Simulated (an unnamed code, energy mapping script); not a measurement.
# EuS: exchange couplings from total energies, part 3 of 3

Aim: the exchange couplings of EuS from the energies of a few collinear orders, and the ordering temperature that they give.

PBE with U = 7 eV, J = 1 eV on Eu f, ortho-atomic projectors; plane waves, U on orthogonalised atomic orbitals unless named otherwise, collinear spin, no spin–orbit coupling.

So far. Step 10 (Run 8 (uncompensated ++−; cell D, 6 atoms)): The run ends ferrimagnetic, 5.31 meV a magnetic atom above the parallel order of its cell. Step 11 (Order 9: parallel, cell E of 6 atoms): The run ends ferromagnetic. For each magnetic atom its energy differs from the parallel run of the first cell by -0.12 meV, an error that one common reference would have brought in.

The database entry behind the starting cell differs from later determinations by our own check (0.1 to 0.3 % short, probably kX units), so it need not match the best structure at ambient conditions.

## Step 12: Order 10: uncompensated ++−, cell E of 6 atoms

This order reverses 5.33 of the 12 neighbours at 4.21 Å, 1.33 of the 6 neighbours at 5.96 Å and 16 of the 24 neighbours at 7.30 Å, counted for an average magnetic atom.

Input file input.yaml:

```yaml
crystal:
  lattice:
    - [0.0, 2.9785, 2.9785]
    - [0.0, 2.9785, -2.9785]
    - [-8.9355, -2.9785, 0.0]
  atoms:
    - { symbol: Eu, position: [0.0, 0.0, 0.0], spin: 7.0 }
    - { symbol: Eu, position: [0.333333333, 0.333333333, 0.666666667], spin: 7.0 }
    - { symbol: Eu, position: [0.666666667, 0.666666667, 0.333333333], spin: -7.0 }
    - { symbol: S, position: [0.833333333, 0.833333333, 0.666666667] }
    - { symbol: S, position: [0.166666667, 0.166666667, 0.333333333] }
    - { symbol: S, position: [0.5, 0.5, 0.0] }
magnetization:
  spin_polarized: true
kpoints:
  mp_grid: { grid: [6, 6, 6] }
hamiltonian:
  xc: pbe
  hubbard:
    sites:
      - { species: Eu, l: f, u: 7.0, j: 1.0 }
      - { site: 0, l: f, u: 7.0, j: 1.0, starting_ns: [{ spin: up, occupation_matrix: eu1_major }, { spin: down, occupation_matrix: eu1_minor }] }
      - { site: 1, l: f, u: 7.0, j: 1.0, starting_ns: [{ spin: up, occupation_matrix: eu1_major }, { spin: down, occupation_matrix: eu1_minor }] }
      - { site: 2, l: f, u: 7.0, j: 1.0, starting_ns: [{ spin: up, occupation_matrix: eu1_minor }, { spin: down, occupation_matrix: eu1_major }] }
    projectors: ortho-atomic
    occupation_matrices:
      eu1_major:
        matrix:
          - [0.992, 0.0, 0.0, 0.0, 0.0, 0.0, 0.0]
          - [0.0, 0.994, 0.0, 0.0, 0.0, 0.001, 0.0]
          - [0.0, 0.0, 0.994, 0.0, 0.0, 0.0, -0.001]
          - [0.0, 0.0, 0.0, 0.995, 0.0, 0.0, 0.0]
          - [0.0, 0.0, 0.0, 0.0, 0.995, 0.0, 0.0]
          - [0.0, 0.001, 0.0, 0.0, 0.0, 0.993, 0.0]
          - [0.0, 0.0, -0.001, 0.0, 0.0, 0.0, 0.993]
      eu1_minor:
        matrix:
          - [0.003, 0.0, 0.0, 0.0, 0.0, 0.0, 0.0]
          - [0.0, 0.002, 0.0, 0.0, 0.0, -0.001, 0.0]
          - [0.0, 0.0, 0.002, 0.0, 0.0, 0.0, 0.001]
          - [0.0, 0.0, 0.0, 0.001, 0.0, 0.0, 0.0]
          - [0.0, 0.0, 0.0, 0.0, 0.001, 0.0, 0.0]
          - [0.0, -0.001, 0.0, 0.0, 0.0, 0.002, 0.0]
          - [0.0, 0.0, 0.001, 0.0, 0.0, 0.0, 0.002]
scf:
  occupations: { method: fermi_dirac, width: 0.05 }
output:
  eigenvalues: true
```

The run is started by

```
$ dft run input.yaml --threads 4 --pin off --max-ram 8192MiB --backend cpu --events-out ev --progress --plain --runs-dir out
```

Numbers of over 12 decimals in the logs are rounded to 6 here.

What it wrote:

```text
[...]
Crystal: 6 atoms, lattice volume = 158.542 Å³
Basis set: ecut = 420 eV, 3097 PW (Γ)
Bands: 54, of which v1, the nominal top of the filled ones, is band 35 counted from 1 (34 counted from 0)
Symmetry: 8 space group operations
k-points: 46 of 216
[...]
Starting moments: Σ|m| = 21 μB on 3 of 6 sites
[...]
k-point 0 ↑: bands = [... 31 lower, 8.2008, 8.2008, 8.6686, 8.6686, 8.8493, 8.9219, 8.9219, 10.0519, ... 15 higher]
  k-point 1 ↑: bands = [... 31 lower, 8.1948, 8.1948, 8.6725, 8.6725, 8.7028, 8.8966, 8.8966, 9.9609, ... 15 higher]
  k-point 2 ↑: bands = [... 31 lower, 8.1793, 8.1793, 8.4795, 8.6827, 8.6827, 8.8459, 8.8459, 9.8547, ... 15 higher]
  k-point 45 ↓: bands = [... 31 lower, 10.0188, 11.1608, 11.6017, 13.8265, 13.9526, 14.1219, 14.1957, 14.3004, ... 15 higher]
Occupation matrices written to <dir>
[key lines of the parts left out:]
SCF converged after 12 iterations
Magnetization: 7.0000 μB (38.0000 up, 31.0000 down)
Free energy (F): -29017.677521 eV
Fermi energy:    9.386056 eV
```

It took 17 s on 4 threads of Arm Neoverse V2, shared host; peak memory 1 GiB; 65 s of CPU time.

The run ends ferrimagnetic, 4.38 meV a magnetic atom above the parallel order of its cell.

## Step 13: The fit

Each energy difference is a sum of couplings weighted by the pairs that the order reverses. A few near shells are fitted to the differences by least squares. Energies are those extrapolated to zero occupation width, not the free energies F.

The orders that converged (zero: parallel moments in the same cell):

| order | atoms | energy (meV a magnetic atom) | moments (μB) | moments kept as typed | opposed neighbours at 4.21, 5.96, 7.30 Å |
| --- | --- | --- | --- | --- | --- |
| parallel in cell A | 4 | 0.00 | 6.87 | yes | 0, 0, 0 |
| compensated +− in cell A | 4 | 6.78 | 6.87 | yes | 8, 0, 16 |
| parallel in cell B | 4 | 0.00 | 6.87 | yes | 0, 0, 0 |
| compensated +− in cell B | 4 | 4.12 | 6.88 | yes | 6, 6, 12 |
| parallel in cell C | 6 | 0.00 | 6.87 | yes | 0, 0, 0 |
| uncompensated ++− in cell C | 6 | 2.79 | 6.87 | yes | 4, 4, 12 |
| parallel in cell D | 6 | 0.00 | 6.87 | yes | 0, 0, 0 |
| uncompensated ++− in cell D | 6 | 5.31 | 6.87 | yes | 6.67, 2.67, 8 |
| parallel in cell E | 6 | 0.00 | 6.87 | yes | 0, 0, 0 |
| uncompensated ++− in cell E | 6 | 4.38 | 6.87 | yes | 5.33, 1.33, 16 |

The Heisenberg fit (each pair counts twice, positive J is ferromagnetic):

| pair | distance (Å) | neighbours | J (meV) |
| --- | --- | --- | --- |
| Eu–Eu | 4.21 | 12 | 0.426 |
| Eu–Eu | 5.96 | 6 | -0.0800 |
| Eu–Eu | 7.30 | 24 | 2.5e-4 |

Adding the shell at 8.42 Å gives 0.42, -0.081, -1.2e-4 and 0.0067 meV and a mean-field temperature of 36.2 K.

In mean field these couplings order at 35.9 K, at q = 0 (the pattern repeats with the chemical cell).

## Step 14: Ordering temperature by Monte Carlo

Mean field ignores fluctuations and overstates the ordering temperature, so the model is also sampled. The heat capacity peaks where order sets in.

Classical unit spins with these couplings on 8×8×8 copies of a cell that holds the lowest order (512 spins), heat-bath sweeps, cooled from random directions, 1009 sweeps to settle and 3027 measured at each temperature, averaged over 4 runs.

| T (K) | order along the lowest pattern | net moment | heat capacity (k_B a spin) |
| --- | --- | --- | --- |
| 4.31 | 0.95 | 0.95 | 1.04 |
| 7.37 | 0.91 | 0.91 | 1.07 |
| 12.0 | 0.84 | 0.84 | 1.19 |
| 15.0 | 0.79 | 0.79 | 1.25 |
| 18.1 | 0.73 | 0.73 | 1.40 |
| 22.7 | 0.61 | 0.61 | 1.75 |
| 25.7 | 0.49 | 0.49 | 2.07 |
| 28.8 | 0.28 | 0.28 | 1.66 |
| 31.9 | 0.16 | 0.16 | 0.72 |
| 36.4 | 0.11 | 0.11 | 0.37 |
| 39.5 | 0.09 | 0.09 | 0.28 |

The smoothed heat capacity peaks at 26.2 K.

## Step 15: Beside the first set of runs

The first set of orders, under PBE+U (6 eV), took 12 min of CPU time summed over its finished orders (seed run apart), these 12 min.

```csv
quantity,this set,first set
"J at 4.21 Å, meV",0.426,0.426
"J at 5.96 Å, meV",-0.0800,-0.0800
"J at 7.30 Å, meV",2.5e-4,2.3e-4
"ordering temperature, mean field, K",35.9,35.9
"heat-capacity peak, Monte Carlo, K",26.2,26.2
```

The leading coupling stays at 0.426 meV, as the two sets treat the shell nearly alike.

## Step 16: What came out

```json
{
 "lowest order tried": "parallel",
 "largest fitted value, Eu–Eu at 4.21 Å": "0.426 meV",
 "ordering temperature, mean field": "35.9 K",
 "heat-capacity peak, Monte Carlo": "26.2 K"
}
```

**Reading.** Of the orders tried, EuS prefers parallel moments under PBE+U+J (7 eV, J 1 eV), and the heat capacity of the fitted model peaks near 26 K (Monte Carlo, classical spins). The coupling at 4.21 Å is 1.0 times that of the first set, at 0.93 times the CPU time. The largest fitted coupling is the Eu–Eu pair at 4.21 Å, ferromagnetic at 0.43 meV, across a ligand at about 90°. The orders also reverse pairs at 8.42 Å, which are not fitted, so the fitted values hold their part too. With 5 differences for 3 couplings the fit misses by 0.052 meV at most, a small part of the spread. Moments change by under 0.1 % against the parallel run of the same cell, so their size stays put. Monte Carlo puts the peak at 0.73 of the mean-field temperature, since mean field leaves out fluctuations. In tests on simple cubic and body-centred models such peaks lay 5 to 6 % under the bulk value. The parallel order holds 7 μB a magnetic atom, spin 3.5; the common factor (S+1)/S would raise the classical 26.2 K to 33.7 K, a correction that often overshoots. The classical value and the one scaled by (S+1)/S differ by a factor of 1.3, so closeness of either to the measured temperature is partly a matter of convention.

Computed beside measured:

```
                             quantity  measured  PBE+U+J (7 eV, J 1 eV), Monte Carlo  PBE+U+J (7 eV, J 1 eV), Monte Carlo × (S+1)/S
ordering temperature (spin model) (K)      16.6                       26.2 (+57.8 %)                                33.7 (+102.9 %)
```

Measured values from arxiv:0809.2529 (2008).

How well it matches: The ordering temperature is off by +57.8 % at PBE+U+J (7 eV, J 1 eV), Monte Carlo: a clear miss. No cell relaxation is part of this session.

[Logs and program files are shortened in this print: banners, set-up blocks, solver, clock and traceback lines can be left out without a mark of their own.]

[Logs are printed without paths, hosts, clocks, repeated set-up lines and the standing remarks that a program may print on its own settings, such as how far it seeks lower states.]

[Hosts, paths, dates, database ids (printed as entryN), source tags and the programs' standing remarks are cut or masked in the printed files.]

[Where a cell is said to come from a database of computed structures, the database is the Materials Project.]
